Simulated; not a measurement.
# B_Mg in MgF2 (P4_2/mnm), charge +1

Wanted: the geometry of B_Mg at charge +1 in MgF2 (P4_2/mnm), and the states that it brings. We take a cell of 72 host atoms with 1 Mg taken out and 1 B put in.

Calculated with an electronic-structure code; plane-wave PAW DFT, PBEsol; relaxation and single points of a defect supercell at fixed charge in a uniform background.

### Step 1. Set-up

The cell holds 72 atoms: 23 Mg, 48 F and 1 B. Cell: a = 9.279 Å, b = 9.279 Å, c = 9.191 Å, α = 90.0°, β = 90.0°, γ = 90.0°. It derives from MgF2 (space group P4_2/mnm). Nearest the centre at fractional (0.500, 0.500, 0.667): B68 at 0.00 Å, F15 at 1.99 Å, F71 at 1.99 Å, F28 at 2.00 Å, F54 at 2.00 Å, F34 at 2.00 Å, F48 at 2.00 Å, Mg62 at 3.06 Å. The cell carries charge +1.

As a file:

```xyz
72
Lattice="9.2787 0.0000 0.0000 0.0000 9.2787 0.0000 0.0000 0.0000 9.1909" Properties=species:S:1:pos:R:3 pbc="T T T"
Mg    2.3197    2.3197    1.5318
Mg    0.0000    0.0000    0.0000
F     3.2315    3.2315    0.0000
F     3.7276    0.9118    1.5318
F     1.4079    1.4079    0.0000
F     0.9118    3.7276    1.5318
Mg    2.3197    2.3197    4.5955
Mg    0.0000    0.0000    3.0636
F     3.2315    3.2315    3.0636
F     3.7276    0.9118    4.5955
F     1.4079    1.4079    3.0636
F     0.9118    3.7276    4.5955
Mg    2.3197    2.3197    7.6591
Mg    0.0000    0.0000    6.1273
F     3.2315    3.2315    6.1273
F     3.7276    0.9118    7.6591
F     1.4079    1.4079    6.1273
F     0.9118    3.7276    7.6591
Mg    2.3197    6.9591    1.5318
Mg    0.0000    4.6394    0.0000
F     3.2315    7.8709    0.0000
F     3.7276    5.5512    1.5318
F     1.4079    6.0472    0.0000
F     0.9118    8.3669    1.5318
Mg    2.3197    6.9591    4.5955
Mg    0.0000    4.6394    3.0636
F     3.2315    7.8709    3.0636
F     3.7276    5.5512    4.5955
F     1.4079    6.0472    3.0636
F     0.9118    8.3669    4.5955
Mg    2.3197    6.9591    7.6591
Mg    0.0000    4.6394    6.1273
F     3.2315    7.8709    6.1273
F     3.7276    5.5512    7.6591
F     1.4079    6.0472    6.1273
F     0.9118    8.3669    7.6591
Mg    6.9591    2.3197    1.5318
Mg    4.6394    0.0000    0.0000
F     7.8709    3.2315    0.0000
F     8.3669    0.9118    1.5318
F     6.0472    1.4079    0.0000
F     5.5512    3.7276    1.5318
Mg    6.9591    2.3197    4.5955
Mg    4.6394    0.0000    3.0636
F     7.8709    3.2315    3.0636
F     8.3669    0.9118    4.5955
F     6.0472    1.4079    3.0636
F     5.5512    3.7276    4.5955
Mg    6.9591    2.3197    7.6591
Mg    4.6394    0.0000    6.1273
F     7.8709    3.2315    6.1273
F     8.3669    0.9118    7.6591
F     6.0472    1.4079    6.1273
F     5.5512    3.7276    7.6591
Mg    6.9591    6.9591    1.5318
Mg    4.6394    4.6394    0.0000
F     7.8709    7.8709    0.0000
F     8.3669    5.5512    1.5318
F     6.0472    6.0472    0.0000
F     5.5512    8.3669    1.5318
Mg    6.9591    6.9591    4.5955
Mg    4.6394    4.6394    3.0636
F     7.8709    7.8709    3.0636
F     8.3669    5.5512    4.5955
F     6.0472    6.0472    3.0636
F     5.5512    8.3669    4.5955
Mg    6.9591    6.9591    7.6591
B     4.6394    4.6394    6.1273
F     7.8709    7.8709    6.1273
F     8.3669    5.5512    7.6591
F     6.0472    6.0472    6.1273
F     5.5512    8.3669    7.6591
```

Screening for the image-charge correction: ε∞ = (2.03, 2.03, 2.06), ε0 = (5.73, 5.73, 4.84), from a response run on this crystal (DFPT, PBEsol) at that run's own cell.

The cell's shortest repeat is 9.2 Å.

### Step 2. Geometry, PBEsol

Random displacements of about 0.05 Å break the site symmetry at the start, so that the relaxation can reach a distorted minimum if there is one. Forces are taken at one point at (¼, ¼, ¼). The cell holds 1 electron fewer than the neutral one, with a uniform background that keeps it neutral on the whole.

qp1.relax/input.yaml reads:

```yaml
crystal:
  lattice:
    - [4.63936861, 0.0, 0.0]
    - [0.0, 4.63936861, 0.0]
    - [0.0, 0.0, 3.06364118]
  atoms:
    - { symbol: Mg, position: [0.5, 0.5, 0.5] }
    - { symbol: Mg, position: [0.0, 0.0, 0.0] }
    - { symbol: F, position: [0.69653738, 0.69653738, 0.0] }
    - { symbol: F, position: [0.80346262, 0.19653738, 0.5] }
    - { symbol: F, position: [0.30346262, 0.30346262, 0.0] }
    - { symbol: F, position: [0.19653738, 0.80346262, 0.5] }
  supercell: [2, 2, 3]
  defects: [{ substitution: { at: 67, symbol: B } }]
total_charge: 1
basis:
  ecutwfc: 420
  xc_grid: 2
hamiltonian:
  xc: pbesol
  pseudopotentials: { kind: paw, paw: { folder: soft_1 }, xc_functional: pbe }
kpoints:
  mp_grid: { grid: [1, 1, 1], shift: [0.25, 0.25, 0.25] }
scf:
  occupations: { method: fixed }
  max_iter: 100
output:
  forces: true
  charged_corrections: { epsilon: [2.03, 2.03, 2.06], static_epsilon: [5.73, 5.73, 4.84] }
relax:
  f_tol: 0.02
  max_steps: 80
  random_displacement: { amplitude: 0.05, seed: 4198 }
checkpoint:
  write: "../qp1.relax.run"
  compress: false
  write_wavefunctions: true
  write_every: 100000
```

Command:

```sh
$ dft run input.yaml --threads 4 --pin off --max-ram 7536MiB --backend cpu --events-out ev --progress --plain --runs-dir out
```

Numbers of over 12 decimals in the logs are rounded to 6 here.

Output:

```text
[... repeated set-up lines and file paths are left out, and long positions are rounded to six places ...]
Engine: dft, aarch64-unknown-linux-gnu
Pseudopotentials: kind: paw
Pseudopotential: Mg, paw, valence charge 10, recommended cutoff 420 eV (normal), soft_1/Mg.paw
Pseudopotential: F, paw, valence charge 7, recommended cutoff 420 eV (normal), soft_1/F.paw
Pseudopotential: B, paw, valence charge 3, recommended cutoff 420 eV (normal), soft_1/B.paw
Functional definition: PBEsol
  exchange = pbesol_x
  correlation = pbesol_c
Crystal: 72 atoms, lattice volume = 791.292 Å³
Basis set: ecut = 420 eV, 15483 PW (Γ), exchange–correlation on 128×128×128 points (8 copies of the dense FFT grid, shifted against one another)
Bands: 356, of which v1, the nominal top of the filled ones, is band 284 counted from 1 (283 counted from 0)
Symmetry: 1 space group operations
k-points: 1
Non-local potential: Mg, projectors of the file, l = 0: 3, l = 1: 2, l = 2: 1
Non-local potential: F, projectors of the file, l = 0: 2, l = 1: 2, l = 2: 1
Non-local potential: B, projectors of the file, l = 0: 2, l = 1: 2, l = 2: 1
PAW form: soft (Blöchl's): semilocal exchange-correlation on the pseudo side does not see the compensation charge
PAW frozen core: Mg, regenerated for the run's functional, and the local potential with it (the file was generated under x = pbe(κ = 0.804, μ = 0.219515), c = pbe(β = 0.066725))
PAW frozen core: F, regenerated for the run's functional, and the local potential with it (the file was generated under x = pbe(κ = 0.804, μ = 0.219515), c = pbe(β = 0.066725))
PAW frozen core: B, regenerated for the run's functional, and the local potential with it (the file was generated under x = pbe(κ = 0.804, μ = 0.219515), c = pbe(β = 0.066725))
PAW one-centre angular grid: Mg, 110 points (default); XC on 64 Gauss nodes
PAW one-centre angular grid: F, 110 points (default); XC on 64 Gauss nodes
PAW one-centre angular grid: B, 110 points (default); XC on 64 Gauss nodes
Initial density: superposition of atomic densities (chi_scale 0.1, normalization cell, long waves kept (reshape's long-wave potential 0.42 eV rms))
Initial wavefunctions: pseudopotential atomic-orbital guess
Functional: x = pbesol(κ = 0.804, μ = 0.123457), c = pbesol(β = 0.046)
SCF iter   1: F=—  HF=-82697.699248 eV  |F-HF|=—  |Δ(HF+E_count)|=         —  Δρ=1.16e-1  dr2=8.52e1  ethr=3.10e-3  ⟨swp⟩=5.0  Hψ=1052  notcnv=0  defer=70
preconditioner: auto → Resta (q_TF=auto, 2.582 Å⁻¹)  ε∞=3.0  [insulator: Δε(μ)=4.728 eV  Ē_g=18.219 eV  n_scr=250 (ndim 8)  ℏωp=25.9 eV  f_vac=0.005  ε∞_Penn≈3.0]
SCF iter   2: F=—  HF=-82671.876532 eV  |F-HF|=—  |Δ(HF+E_count)|=    2.58e1  Δρ=4.98e-2  dr2=2.03e1  ethr=3.10e-3  ⟨swp⟩=3.0  Hψ=650  notcnv=0  defer=70
SCF iter   3: F=—  HF=-82667.140264 eV  |F-HF|=—  |Δ(HF+E_count)|=    4.74e0  Δρ=2.23e-2  dr2=3.71e0  ethr=3.10e-3  ⟨swp⟩=3.0  Hψ=625  notcnv=0  defer=69
SCF iter   4: F=—  HF=-82666.141796 eV  |F-HF|=—  |Δ(HF+E_count)|=   9.98e-1  Δρ=7.42e-3  dr2=4.16e-1  ethr=6.53e-4  ⟨swp⟩=3.0  Hψ=576  notcnv=0  defer=69
SCF iter   5: F=—  HF=-82666.082255 eV  |F-HF|=—  |Δ(HF+E_count)|=   5.95e-2  Δρ=3.33e-3  dr2=7.21e-2  ethr=7.32e-5  ⟨swp⟩=3.0  Hψ=576  notcnv=0  defer=70
SCF iter   6: F=—  HF=-82666.079223 eV  |F-HF|=—  |Δ(HF+E_count)|=   3.03e-3  Δρ=1.19e-3  dr2=7.45e-3  ethr=1.27e-5  ⟨swp⟩=3.0  Hψ=484  notcnv=0  defer=70
SCF iter   7: F=—  HF=-82666.086036 eV  |F-HF|=—  |Δ(HF+E_count)|=   6.81e-3  Δρ=4.69e-4  dr2=1.19e-3  ethr=1.31e-6  ⟨swp⟩=2.0  Hψ=482  notcnv=0  defer=70
SCF iter   8: F=—  HF=-82666.086057 eV  |F-HF|=—  |Δ(HF+E_count)|=   2.02e-5  Δρ=1.48e-4  dr2=1.10e-4  ethr=2.09e-7  ⟨swp⟩=2.0  Hψ=482  notcnv=0  defer=70
SCF iter   9: F=—  HF=-82666.086163 eV  |F-HF|=—  |Δ(HF+E_count)|=   1.07e-4  Δρ=4.46e-5  dr2=1.04e-5  ethr=1.93e-8  ⟨swp⟩=2.0  Hψ=472  notcnv=0  defer=70
SCF iter  10: F=-82666.086169 eV  HF=-82666.086171 eV  |F-HF|=1.92e-6  |Δ(HF+E_count)|=   7.56e-6  Δρ=2.98e-5  dr2=4.43e-6  ethr=1.76e-9  ⟨swp⟩=4.0  Hψ=990  notcnv=0
SCF 1 converged in 10 iterations: F = -82666.086169 eV  dr2 = 4.43e-6
  greatest PAW one-centre occupation: 1.000 electrons in one spin orbital (limit 2), on the Mg atom at site 43 (counted from 0), in its partial waves of l = 0
relax step   1: F+E_penalty+E_count = -82666.08616914 eV  Δ(F+E_penalty+E_count) = +0.000e0 eV  max|allowed force component| = 2.788e0 eV/Å  Δτ_max = 0.0000 Å  (10 SCF iters, dr2 threshold 1.00e-5 eV, accepted)
[... the SCF cycles and remarks between the steps are left out from here to the last step ...]
relax step   2: F+E_penalty+E_count = -82669.27567047 eV  Δ(F+E_penalty+E_count) = -3.190e0 eV  max|allowed force component| = 2.116e0 eV/Å  Δτ_max = 0.1977 Å  (6 SCF iters, dr2 threshold 1.00e-4 eV, accepted)
relax step   3: F+E_penalty+E_count = -82671.08186758 eV  Δ(F+E_penalty+E_count) = -1.806e0 eV  max|allowed force component| = 3.484e-1 eV/Å  Δτ_max = 0.1974 Å  (6 SCF iters, dr2 threshold 1.00e-4 eV, accepted)
relax step   4: F+E_penalty+E_count = -82671.02561324 eV  Δ(F+E_penalty+E_count) = +5.625e-2 eV  max|allowed force component| = 7.205e-1 eV/Å  Δτ_max = 0.2000 Å  (7 SCF iters, dr2 threshold 7.59e-6 eV, rejected (line search))
relax step   5: F+E_penalty+E_count = -82671.27953081 eV  Δ(F+E_penalty+E_count) = -1.977e-1 eV  max|allowed force component| = 2.704e-1 eV/Å  Δτ_max = 0.1000 Å  (8 SCF iters, accepted)
relax step   6: F+E_penalty+E_count = -82671.39357095 eV  Δ(F+E_penalty+E_count) = -1.140e-1 eV  max|allowed force component| = 3.302e-1 eV/Å  Δτ_max = 0.1000 Å  (6 SCF iters, dr2 threshold 4.57e-6 eV, accepted)
relax step   7: F+E_penalty+E_count = -82671.47641388 eV  Δ(F+E_penalty+E_count) = -8.284e-2 eV  max|allowed force component| = 3.773e-1 eV/Å  Δτ_max = 0.1460 Å  (5 SCF iters, dr2 threshold 6.56e-5 eV, accepted)
relax step   8: F+E_penalty+E_count = -82671.69719925 eV  Δ(F+E_penalty+E_count) = -2.208e-1 eV  max|allowed force component| = 9.612e-1 eV/Å  Δτ_max = 0.2000 Å  (6 SCF iters, dr2 threshold 1.00e-4 eV, accepted)
relax step   9: F+E_penalty+E_count = -82671.96729263 eV  Δ(F+E_penalty+E_count) = -2.701e-1 eV  max|allowed force component| = 1.440e0 eV/Å  Δτ_max = 0.1971 Å  (5 SCF iters, dr2 threshold 1.00e-4 eV, accepted)
relax step  10: F+E_penalty+E_count = -82672.29228818 eV  Δ(F+E_penalty+E_count) = -3.250e-1 eV  max|allowed force component| = 6.534e-1 eV/Å  Δτ_max = 0.2000 Å  (5 SCF iters, dr2 threshold 1.00e-4 eV, accepted)
relax step  11: F+E_penalty+E_count = -82672.36899371 eV  Δ(F+E_penalty+E_count) = -7.671e-2 eV  max|allowed force component| = 2.516e-1 eV/Å  Δτ_max = 0.1169 Å  (5 SCF iters, dr2 threshold 8.78e-5 eV, accepted)
relax step  12: F+E_penalty+E_count = -82672.30233412 eV  Δ(F+E_penalty+E_count) = +6.666e-2 eV  max|allowed force component| = 3.694e-1 eV/Å  Δτ_max = 0.0799 Å  (6 SCF iters, dr2 threshold 9.39e-6 eV, rejected (line search))
relax step  13: F+E_penalty+E_count = -82672.37838626 eV  Δ(F+E_penalty+E_count) = -9.393e-3 eV  max|allowed force component| = 7.027e-2 eV/Å  Δτ_max = 0.0400 Å  (8 SCF iters, accepted)
SCF iter   1: F=—  HF=-82672.376816 eV  |F-HF|=—  |Δ(HF+E_count)|=         —  Δρ=4.25e-4  dr2=4.51e-4  ethr=1.19e-6  ⟨swp⟩=5.0  Hψ=677  notcnv=0  defer=70
SCF iter   2: F=—  HF=-82672.376767 eV  |F-HF|=—  |Δ(HF+E_count)|=   4.90e-5  Δρ=2.18e-4  dr2=1.26e-4  ethr=7.94e-8  ⟨swp⟩=2.0  Hψ=499  notcnv=0  defer=68
SCF iter   3: F=—  HF=-82672.376755 eV  |F-HF|=—  |Δ(HF+E_count)|=   1.29e-5  Δρ=4.26e-5  dr2=7.66e-6  ethr=2.22e-8  ⟨swp⟩=2.0  Hψ=548  notcnv=0  defer=68
SCF iter   4: F=—  HF=-82672.378740 eV  |F-HF|=—  |Δ(HF+E_count)|=   1.99e-3  Δρ=1.01e-5  dr2=4.46e-7  ethr=1.35e-9  ⟨swp⟩=3.0  Hψ=552  notcnv=0  defer=68
SCF iter   5: F=-82672.378740 eV  HF=-82672.378740 eV  |F-HF|=1.02e-10  |Δ(HF+E_count)|=   1.96e-7  Δρ=2.79e-6  dr2=4.96e-8  ethr=1.76e-11  ⟨swp⟩=4.0  Hψ=1126  notcnv=0
SCF 14 converged in 5 iterations: F = -82672.378740 eV  dr2 = 4.96e-8
relax step  14: F+E_penalty+E_count = -82672.37873994 eV  Δ(F+E_penalty+E_count) = -3.537e-4 eV  max|allowed force component| = 1.137e-2 eV/Å  Δτ_max = 0.0057 Å  (5 SCF iters, accepted)
NSCF: frozen V_eff on 1 k-points
the band table was solved once a step of the walk had ended and its energy, with any forces and stress, was formed, with the checks that follow a solve (1507 applications of the Hamiltonian). They found nothing against the state; [...]
SCF converged after 5 iterations
Free energy (F): -82672.378740 eV
Harris-Foulkes:  -82672.378740 eV  (|F-HF|=1.02e-10)
Internal energy: -82672.378740 eV  (E = F + TS)
E sigma→0 (E₀):  -82672.378740 eV
Fermi energy:    2.756028 eV
--- Per-component energies (eV) ---
  E_band       = -9638.005430
  E_kinetic    = 11213.660427
  E_local      = -65411.028931  (includes V_loc(G=0)·N_el)
  E_nonlocal   = 8698.926523
  E_hartree    = 22943.201685
  E_xc         = -4302.789099
  E_vxc        = -5553.708347  (∫ρ·V_xc dr)
  E_paw        = -16259.492437  (= ΣΔE_a)
  E_vpaw       = -4472.298177  (= ΣTr[D̂ρ^β])
  E_aug_tail   = 0.029831  (compensation charges beyond the density's cutoff)
  E_ewald      = -39558.292531
  E_core_change = 3.405792  (= ΣΔE_core)
  E_smearing   = -0.000000  (= −TS)
  E_closure    = 0.000000  (closes the sum)
  E_deformation_potential = 12.697122  (in the stress; not in F)
  Σ components = -82672.378740   (vs F -82672.378740, Δ=0.00e0)
--- Forces (eV/Å), atoms counted from 1 ---
  atom   1  Mg    -0.00015747    -0.00008465    -0.00147148
  atom   2  Mg     0.00014945    -0.00027775     0.00041529
  [... 12 atoms left out ...]
  atom  15  F      0.00098644    -0.00071965    -0.00083777
  [... 12 atoms left out ...]
  atom  28  F     -0.00410694     0.00102108    -0.00598567
  [... 5 atoms left out ...]
  atom  34  F     -0.00518197     0.00256334     0.00131844
  atom  35  F     -0.00079501     0.00046062     0.00021591
  [... 12 atoms left out ...]
  atom  48  F     -0.00030975    -0.00143347    -0.00049680
  [... 5 atoms left out ...]
  atom  54  F     -0.00190917    -0.00028290    -0.00077913
  [... 1 atom left out ...]
  atom  56  Mg     0.00059929     0.00060814    -0.00203735
  [... 5 atoms left out ...]
  atom  62  Mg    -0.00090463     0.00124960    -0.00220311
  [... 5 atoms left out ...]
  atom  68  B      0.01040228    -0.00482247     0.01136413
  [... 2 atoms left out ...]
  atom  71  F     -0.00296235    -0.00286003    -0.00256207
  [... 1 atom left out ...]
  max |Σ_I F_I| component: 1.22e-4 eV/Å
--- Charged-cell corrections in eV (Makov–Payne, q = +1.000 e, ε = [5.730, 5.730, 4.840]) ---
  F (periodic)     = -82672.378740  (uncorrected; the corrections below are reported, never added to it)
  E_corr1          = +0.406973  (monopole, q²α_M/2ε̄L, of the cell on which ε is isotropic)
  F Makov-Payne    = -82671.971767  (F + E_corr1; no measured alignment; for a localised charge, not one spread in a band: unchecked)
  no potential alignment in this run, which stands beside a crystal: run the host's input off dft write-host-input, and read the two finished runs by dft place-levels (neither reads a slab, a wire or a sheet, whose cell leaves a vacuum)
--- Band table (eV) ---
  k-point 0: bands = ["-69.1674", "-68.7217", "-68.6169", "-68.6054", [... 348 left out ...] "17.6519", "17.6726", "17.7196", "17.7646"]
--- Relaxed structure (14 steps of the walk, 12 accepted, 0 SCFs on fresh bases) ---
  F+E_penalty+E_count = -82672.37873994 eV   max|allowed force component| = 1.137e-2 eV/Å
  atoms:
    - { symbol: Mg, position: [0.251850, 0.251184, 0.166798] }
    - { symbol: Mg, position: [0.005706, -0.001679, 0.002658] }
    [... 12 atoms left out ...]
    - { symbol: F, position: [0.333918, 0.337436, 0.668689] }
    [... 12 atoms left out ...]
    - { symbol: F, position: [0.434379, 0.570446, 0.575394] }
    [... 5 atoms left out ...]
    - { symbol: F, position: [0.423252, 0.618490, 0.820700] }
    - { symbol: F, position: [0.154830, 0.650047, 0.667746] }
    [... 12 atoms left out ...]
    - { symbol: F, position: [0.617583, 0.398243, 0.481992] }
    [... 5 atoms left out ...]
    - { symbol: F, position: [0.567958, 0.437684, 0.767945] }
    [... 1 atom left out ...]
    - { symbol: Mg, position: [0.497456, 0.501238, 0.007313] }
    [... 5 atoms left out ...]
    - { symbol: Mg, position: [0.511930, 0.485995, 0.334368] }
    [... 5 atoms left out ...]
    - { symbol: B, position: [0.513219, 0.562477, 0.702582] }
    [... 2 atoms left out ...]
    - { symbol: F, position: [0.634858, 0.656568, 0.682256] }
    [... 1 atom left out ...]
```

It took 3 min on 4 threads of Arm Neoverse V1, shared host; peak memory 1.8 GiB.

The steps of the relaxation:

```tsv
step	energy less that of the first step (eV)	largest force component (eV/Å)
1	0.0000	2.7884
2	-3.1895	2.1160
3	-4.9957	0.3484
4	-4.9394	0.7205
5	-5.1934	0.2704
6	-5.3074	0.3302
7	-5.3902	0.3773
8	-5.6110	0.9612
9	-5.8811	1.4404
10	-6.2061	0.6534
11	-6.2828	0.2516
12	-6.2162	0.3694
13	-6.2922	0.0703
14	-6.2926	0.0114
```

Relaxation steps 4, 12 were tried and not accepted.

The atoms that moved most (Å, from the sites as typed, ahead of the random displacement, the mean shift of all atoms taken out):

```tsv
atom	dx	dy	dz	length
F28	0.297	-0.253	0.694	0.796
F54	-0.287	0.338	-0.600	0.747
B68	0.117	0.585	0.331	0.682
F34	0.194	0.192	-0.115	0.297
F48	0.173	-0.028	-0.165	0.241
F71	-0.162	0.050	0.144	0.223
F15	-0.139	-0.096	0.019	0.170
Mg62	0.105	-0.125	0.010	0.164
```

The largest force component ends at 0.0114 eV/Å, within the tolerance of 0.02 eV/Å. The energy fell by 6.29 eV, counted from the randomly displaced start.

Neighbours of B68 at the end:

```tsv
atom	distance (Å)
F28	1.381
F54	1.400
F71	1.439
F34	1.465
F15	2.688
F48	2.715
Mg56	2.862
F33	3.080
F59	3.090
```

Among the atoms that came to bonding distance: F28–B68 1.38 Å (from 2.00); F34–B68 1.46 Å (from 2.00); F54–B68 1.40 Å (from 2.00).

[end of part 1 of 2]

[Logs are printed without paths, hosts, clocks, repeated set-up lines and the standing remarks that a program may print on its own settings, such as how far it seeks lower states.]

[Hosts, paths, dates, database ids (printed as entryN), source tags and the programs' standing remarks are cut or masked in the printed files.]

[A defect's name tells the site on which it was built; relaxed atoms can leave that site.]

[For some hosts the program warned that the k-mesh of the response run may be too coarse for force constants and the static dielectric constant; such warnings are not shown here.]
